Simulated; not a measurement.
# CaWO4 (I4_1/a): the host for defect calculations, part 2 of 3

Aim: the runs on the perfect crystal CaWO4 (I4_1/a) that a defect calculation needs first.

Plane-wave PAW DFT, LDA; relaxation of the host's cell and atoms (the session's first sound run).

So far: The starting structure; Host cell relaxation; Primitive cell on a dense mesh.

## Step 4: Self-consistent run

This step: plane-wave PAW DFT, LDA; single point of the defect-free supercell, a test of its k-points.

System of this step: CaWO4 (I4_1/a). The cell holds 48 atoms: 8 Ca, 8 W and 32 O. Its edges and angles: a = 7.286 Å, b = 7.286 Å, c = 11.014 Å, α = 90.0°, β = 90.0°, γ = 90.0°.

Contents of pristine.sampling/input.yaml:

```yaml
crystal:
  lattice:
    - [5.1523006809, 5.1523006809, 0.0]
    - [-5.1523006809, 5.1523006809, 0.0]
    - [0.0, 0.0, 11.0141226439]
  atoms:
    - { symbol: Ca, position: [0.25, 0.25, 0.75] }
    - { symbol: Ca, position: [0.25, 0.75, 0.25] }
    - { symbol: Ca, position: [0.75, 0.25, 0.25] }
    - { symbol: Ca, position: [0.75, 0.75, 0.75] }
    - { symbol: Ca, position: [0.0, 0.0, 0.5] }
    - { symbol: Ca, position: [0.0, 0.5, 0.0] }
    - { symbol: Ca, position: [0.5, 0.0, 0.0] }
    - { symbol: Ca, position: [0.5, 0.5, 0.5] }
    - { symbol: W, position: [0.25, 0.25, 0.25] }
    - { symbol: W, position: [0.25, 0.75, 0.75] }
    - { symbol: W, position: [0.75, 0.25, 0.75] }
    - { symbol: W, position: [0.75, 0.75, 0.25] }
    - { symbol: W, position: [0.0, 0.0, 0.0] }
    - { symbol: W, position: [0.0, 0.5, 0.5] }
    - { symbol: W, position: [0.5, 0.0, 0.5] }
    - { symbol: W, position: [0.5, 0.5, 0.0] }
    - { symbol: O, position: [0.03945702, 0.2014025543, 0.9113763732] }
    - { symbol: O, position: [0.03945702, 0.7014025543, 0.4113763732] }
    - { symbol: O, position: [0.53945702, 0.2014025543, 0.4113763732] }
    - { symbol: O, position: [0.53945702, 0.7014025543, 0.9113763732] }
    - { symbol: O, position: [0.46054298, 0.2985974457, 0.9113763732] }
    - { symbol: O, position: [0.46054298, 0.7985974457, 0.4113763732] }
    - { symbol: O, position: [0.96054298, 0.2985974457, 0.4113763732] }
    - { symbol: O, position: [0.96054298, 0.7985974457, 0.9113763732] }
    - { symbol: O, position: [0.21054298, 0.0485974457, 0.3386236268] }
    - { symbol: O, position: [0.21054298, 0.5485974457, 0.8386236268] }
    - { symbol: O, position: [0.71054298, 0.0485974457, 0.8386236268] }
    - { symbol: O, position: [0.71054298, 0.5485974457, 0.3386236268] }
    - { symbol: O, position: [0.28945702, 0.4514025543, 0.3386236268] }
    - { symbol: O, position: [0.28945702, 0.9514025543, 0.8386236268] }
    - { symbol: O, position: [0.78945702, 0.4514025543, 0.8386236268] }
    - { symbol: O, position: [0.78945702, 0.9514025543, 0.3386236268] }
    - { symbol: O, position: [0.0485974457, 0.28945702, 0.1613763732] }
    - { symbol: O, position: [0.0485974457, 0.78945702, 0.6613763732] }
    - { symbol: O, position: [0.5485974457, 0.28945702, 0.6613763732] }
    - { symbol: O, position: [0.5485974457, 0.78945702, 0.1613763732] }
    - { symbol: O, position: [0.4514025543, 0.21054298, 0.1613763732] }
    - { symbol: O, position: [0.4514025543, 0.71054298, 0.6613763732] }
    - { symbol: O, position: [0.9514025543, 0.21054298, 0.6613763732] }
    - { symbol: O, position: [0.9514025543, 0.71054298, 0.1613763732] }
    - { symbol: O, position: [0.2014025543, 0.46054298, 0.5886236268] }
    - { symbol: O, position: [0.2014025543, 0.96054298, 0.0886236268] }
    - { symbol: O, position: [0.7014025543, 0.46054298, 0.0886236268] }
    - { symbol: O, position: [0.7014025543, 0.96054298, 0.5886236268] }
    - { symbol: O, position: [0.2985974457, 0.03945702, 0.5886236268] }
    - { symbol: O, position: [0.2985974457, 0.53945702, 0.0886236268] }
    - { symbol: O, position: [0.7985974457, 0.03945702, 0.0886236268] }
    - { symbol: O, position: [0.7985974457, 0.53945702, 0.5886236268] }
basis:
  ecutwfc: 420
  xc_grid: 2
hamiltonian:
  xc: lda
kpoints:
  mp_grid: { grid: [1, 1, 1] }
scf:
  occupations: { method: fermi_dirac, width: 0.01 }
  max_iter: 80
```

On the command line:

```bash
$ dft run input.yaml --threads 4 --pin off --max-ram 7536MiB --backend cpu --events-out ev --progress --plain --runs-dir out
```

Numbers of over 12 decimals in the logs are rounded to 6 here.

Output:

```text
[...]
Crystal: 48 atoms, lattice volume = 584.766 Å³
Basis set: ecut = 420 eV, 11429 PW (Γ), exchange–correlation on 100×100×150 points (8 copies of the dense FFT grid, shifted against one another)
Bands: 240, of which v1, the nominal top of the filled ones, is band 192 counted from 1 (191 counted from 0)
Symmetry: 32 space group operations
[...]
k-points: 1
[...]
SCF iter   1: F=—  HF=-113036.752510 eV  |F-HF|=—  |Δ(HF+E_count)|=         —  Δρ=1.75e-2  dr2=1.62e0  ethr=1.77e-3  ⟨swp⟩=6.0  Hψ=1015  notcnv=0  defer=10
[...]
SCF iter   7: F=-113036.360425 eV  HF=-113036.360425 eV  |F-HF|=2.40e-8  |Δ(HF+E_count)|=   9.29e-8  Δρ=3.94e-6  dr2=1.05e-7  ethr=1.52e-10  ⟨swp⟩=3.0  Hψ=426  notcnv=0
SCF 1 converged in 7 iterations: F = -113036.360425 eV  dr2 = 1.05e-7
[...]
SCF converged after 7 iterations
Free energy (F): -113036.360425 eV
[...]
Internal energy: -113036.360425 eV  (E = F + TS)
E sigma→0 (E₀):  -113036.360425 eV
Fermi energy:    9.892717 eV
[...]
```

Elapsed: 1.3 s, on 4 threads of Intel Xeon 6975P-C (Granite Rapids), shared host; peak memory 0.83 GiB.

Numbers from this step:

| Property | Result |
| --- | --- |
| energy over dense mesh | 0.01789 eV/atom |

## Step 5: Defect free supercell relaxed from its symmetric sites

This cell, the one that will hold the defects, is built from the relaxed host. Its coarser k-points can move the atoms a little, so it is relaxed from the symmetric sites, as the reference for the test of stability.

This step: plane-wave PAW DFT, LDA; relaxation of the defect-free supercell from its symmetric sites.

pristine.symmetric/input.yaml, as its differences from pristine.sampling/input.yaml of step 4:

```diff
@@ -64 +64,12 @@
   max_iter: 80
+output:
+  forces: true
+relax:
+  f_tol: 0.01
+  max_steps: 60
+  escape_saddle: false
+checkpoint:
+  write: "../pristine.symmetric.run"
+  compress: false
+  write_wavefunctions: false
+  write_every: 100000
```

Output:

```text
[...]
Crystal: 48 atoms, lattice volume = 584.766 Å³
Basis set: ecut = 420 eV, 11429 PW (Γ), exchange–correlation on 100×100×150 points (8 copies of the dense FFT grid, shifted against one another)
Bands: 240, of which v1, the nominal top of the filled ones, is band 192 counted from 1 (191 counted from 0)
Symmetry: 32 space group operations
[...]
k-points: 1
[...]
SCF iter   1: F=—  HF=-113036.752508 eV  |F-HF|=—  |Δ(HF+E_count)|=         —  Δρ=1.75e-2  dr2=1.62e0  ethr=1.77e-3  ⟨swp⟩=6.0  Hψ=1015  notcnv=0  defer=10
[...]
SCF iter   6: F=-113036.360424 eV  HF=-113036.360425 eV  |F-HF|=7.95e-7  |Δ(HF+E_count)|=   6.19e-6  Δρ=1.99e-5  dr2=2.03e-6  ethr=6.51e-10  ⟨swp⟩=5.0  Hψ=758  notcnv=0
SCF 1 converged in 6 iterations: F = -113036.360424 eV  dr2 = 2.03e-6
[...]
relax step   1: F+E_penalty+E_count = -113036.36042445 eV  Δ(F+E_penalty+E_count) = +0.000e0 eV  max|allowed force component| = 3.888e-2 eV/Å  Δτ_max = 0.0000 Å  (6 SCF iters, dr2 threshold 2.50e-6 eV, accepted)
[...]
relax step   2: F+E_penalty+E_count = -113036.36567684 eV  Δ(F+E_penalty+E_count) = -5.252e-3 eV  max|allowed force component| = 2.626e-2 eV/Å  Δτ_max = 0.0107 Å  (6 SCF iters, accepted)
SCF iter   1: F=—  HF=-113036.368532 eV  |F-HF|=—  |Δ(HF+E_count)|=         —  Δρ=1.71e-4  dr2=2.27e-4  ethr=2.63e-7  ⟨swp⟩=4.0  Hψ=479  notcnv=0  defer=41
[...]
SCF iter   4: F=-113036.366516 eV  HF=-113036.366516 eV  |F-HF|=1.75e-8  |Δ(HF+E_count)|=   3.35e-7  Δρ=3.55e-6  dr2=6.60e-8  ethr=2.60e-11  ⟨swp⟩=3.0  Hψ=854  notcnv=0
SCF 3 converged in 4 iterations: F = -113036.366516 eV  dr2 = 6.60e-8
relax step   3: F+E_penalty+E_count = -113036.36651633 eV  Δ(F+E_penalty+E_count) = -8.395e-4 eV  max|allowed force component| = 8.456e-3 eV/Å  Δτ_max = 0.0018 Å  (4 SCF iters, accepted)
SCF converged after 4 iterations
Free energy (F): -113036.366516 eV
[...]
Internal energy: -113036.366516 eV  (E = F + TS)
E sigma→0 (E₀):  -113036.366516 eV
Fermi energy:    9.895217 eV
[...]
--- Forces (eV/Å), atoms counted from 1 ---
  atom   1  Ca     0.00000000     0.00000000     0.00000000
  atom   2  Ca     0.00000000     0.00000000     0.00000000
  atom   3  Ca     0.00000000     0.00000000     0.00000000
  atom   4  Ca     0.00000000     0.00000000     0.00000000
  atom   5  Ca     0.00000000     0.00000000     0.00000000
  atom   6  Ca     0.00000000     0.00000000     0.00000000
  atom   7  Ca     0.00000000     0.00000000    -0.00000000
  atom   8  Ca     0.00000000     0.00000000     0.00000000
  atom   9  W      0.00000000     0.00000000    -0.00000000
  atom  10  W      0.00000000     0.00000000     0.00000000
  atom  11  W     -0.00000000     0.00000000    -0.00000000
  atom  12  W      0.00000000     0.00000000     0.00000000
  atom  13  W      0.00000000     0.00000000    -0.00000000
  atom  14  W      0.00000000     0.00000000    -0.00000000
  atom  15  W      0.00000000     0.00000000     0.00000000
  atom  16  W      0.00000000     0.00000000     0.00000000
  atom  17  O      0.00090870     0.00102967    -0.00845635
  atom  18  O      0.00090870     0.00102967    -0.00845635
  atom  19  O      0.00090870     0.00102967    -0.00845635
  atom  20  O      0.00090870     0.00102967    -0.00845635
  atom  21  O     -0.00090870    -0.00102967    -0.00845635
  atom  22  O     -0.00090870    -0.00102967    -0.00845635
  atom  23  O     -0.00090870    -0.00102967    -0.00845635
  atom  24  O     -0.00090870    -0.00102967    -0.00845635
  atom  25  O     -0.00090870    -0.00102967     0.00845635
  atom  26  O     -0.00090870    -0.00102967     0.00845635
  atom  27  O     -0.00090870    -0.00102967     0.00845635
  atom  28  O     -0.00090870    -0.00102967     0.00845635
  atom  29  O      0.00090870     0.00102967     0.00845635
  atom  30  O      0.00090870     0.00102967     0.00845635
  atom  31  O      0.00090870     0.00102967     0.00845635
  atom  32  O      0.00090870     0.00102967     0.00845635
  atom  33  O     -0.00102967     0.00090870    -0.00845635
  atom  34  O     -0.00102967     0.00090870    -0.00845635
  atom  35  O     -0.00102967     0.00090870    -0.00845635
  atom  36  O     -0.00102967     0.00090870    -0.00845635
  atom  37  O      0.00102967    -0.00090870    -0.00845635
  atom  38  O      0.00102967    -0.00090870    -0.00845635
  atom  39  O      0.00102967    -0.00090870    -0.00845635
  atom  40  O      0.00102967    -0.00090870    -0.00845635
  atom  41  O      0.00102967    -0.00090870     0.00845635
  atom  42  O      0.00102967    -0.00090870     0.00845635
  atom  43  O      0.00102967    -0.00090870     0.00845635
  atom  44  O      0.00102967    -0.00090870     0.00845635
  atom  45  O     -0.00102967     0.00090870     0.00845635
  atom  46  O     -0.00102967     0.00090870     0.00845635
  atom  47  O     -0.00102967     0.00090870     0.00845635
  atom  48  O     -0.00102967     0.00090870     0.00845635
  max |Σ_I F_I| component: 2.43e-17 eV/Å
--- Relaxed structure (3 steps of the walk, 3 accepted, 0 SCFs on fresh bases) ---
  F+E_penalty+E_count = -113036.36651633 eV   max|allowed force component| = 8.456e-3 eV/Å
  atoms:
    - { symbol: Ca, position: [0.25, 0.25, 0.75] }
    - { symbol: Ca, position: [0.25, 0.75, 0.25] }
    - { symbol: Ca, position: [0.75, 0.25, 0.25] }
    - { symbol: Ca, position: [0.75, 0.75, 0.75] }
    - { symbol: Ca, position: [0, 0, 0.5] }
    - { symbol: Ca, position: [0.0, 0.5, 0] }
    - { symbol: Ca, position: [0.5, 0.0, 0] }
    - { symbol: Ca, position: [0.5, 0.5, 0.5] }
    - { symbol: W, position: [0.25, 0.25, 0.25] }
    - { symbol: W, position: [0.25, 0.75, 0.75] }
    - { symbol: W, position: [0.75, 0.25, 0.75] }
    - { symbol: W, position: [0.75, 0.75, 0.25] }
    - { symbol: W, position: [0, 0, 0] }
    - { symbol: W, position: [0.0, 0.5, 0.5] }
    - { symbol: W, position: [0.5, 0.0, 0.5] }
    - { symbol: W, position: [0.5, 0.5, 0] }
    - { symbol: O, position: [0.040855, 0.200972, 0.911432] }
    - { symbol: O, position: [0.040855, 0.700972, 0.411432] }
    - { symbol: O, position: [0.540855, 0.200972, 0.411432] }
    - { symbol: O, position: [0.540855, 0.700972, 0.911432] }
    - { symbol: O, position: [0.459145, 0.299028, 0.911432] }
    - { symbol: O, position: [0.459145, 0.799028, 0.411432] }
    - { symbol: O, position: [0.959145, 0.299028, 0.411432] }
    - { symbol: O, position: [0.959145, 0.799028, 0.911432] }
    - { symbol: O, position: [0.209145, 0.049028, 0.338568] }
    - { symbol: O, position: [0.209145, 0.549028, 0.838568] }
    - { symbol: O, position: [0.709145, 0.049028, 0.838568] }
    - { symbol: O, position: [0.709145, 0.549028, 0.338568] }
    - { symbol: O, position: [0.290855, 0.450972, 0.338568] }
    - { symbol: O, position: [0.290855, 0.950972, 0.838568] }
    - { symbol: O, position: [0.790855, 0.450972, 0.838568] }
    - { symbol: O, position: [0.790855, 0.950972, 0.338568] }
    - { symbol: O, position: [0.049028, 0.290855, 0.161432] }
    - { symbol: O, position: [0.049028, 0.790855, 0.661432] }
    - { symbol: O, position: [0.549028, 0.290855, 0.661432] }
    - { symbol: O, position: [0.549028, 0.790855, 0.161432] }
    - { symbol: O, position: [0.450972, 0.209145, 0.161432] }
    - { symbol: O, position: [0.450972, 0.709145, 0.661432] }
    - { symbol: O, position: [0.950972, 0.209145, 0.661432] }
    - { symbol: O, position: [0.950972, 0.709145, 0.161432] }
    - { symbol: O, position: [0.200972, 0.459145, 0.588568] }
    - { symbol: O, position: [0.200972, 0.959145, 0.088568] }
    - { symbol: O, position: [0.700972, 0.459145, 0.088568] }
    - { symbol: O, position: [0.700972, 0.959145, 0.588568] }
    - { symbol: O, position: [0.299028, 0.040855, 0.588568] }
    - { symbol: O, position: [0.299028, 0.540855, 0.088568] }
    - { symbol: O, position: [0.799028, 0.040855, 0.088568] }
    - { symbol: O, position: [0.799028, 0.540855, 0.588568] }
```

Run time: 3 s. Hardware: 4 threads; peak memory 0.86 GiB; 10 s of CPU time.

Step by step:

```
step  energy less that of the first step (eV)  largest force component (eV/Å)
   1                                   0.0000                          0.0389
   2                                  -0.0053                          0.0263
   3                                  -0.0061                          0.0085
```

Forces are held to the 32 operations that the run works with; a distortion that breaks them can't arise in this run.

The atoms that moved most (Å):

```
atom      dx      dy      dz  length
 O44   0.005  -0.009  -0.001   0.011
 O24  -0.009  -0.005   0.001   0.011
 O40   0.005  -0.009   0.001   0.011
 O38   0.005  -0.009   0.001   0.011
 O46  -0.005   0.009  -0.001   0.011
 O20   0.009   0.005   0.001   0.011
 O34  -0.005   0.009   0.001   0.011
 O47  -0.005   0.009  -0.001   0.011
```

[end of part 2 of 3]

[Logs are printed without paths, hosts, clocks, repeated set-up lines and the standing remarks that a program may print on its own settings, such as how far it seeks lower states.]

[Hosts, paths, dates, database ids (printed as entryN), source tags and the programs' standing remarks are cut or masked in the printed files.]

[Runs of the host that timed out are not shown.]

[For some hosts the program warned that the k-mesh of the response run may be too coarse for force constants and the static dielectric constant; such warnings are not always shown.]
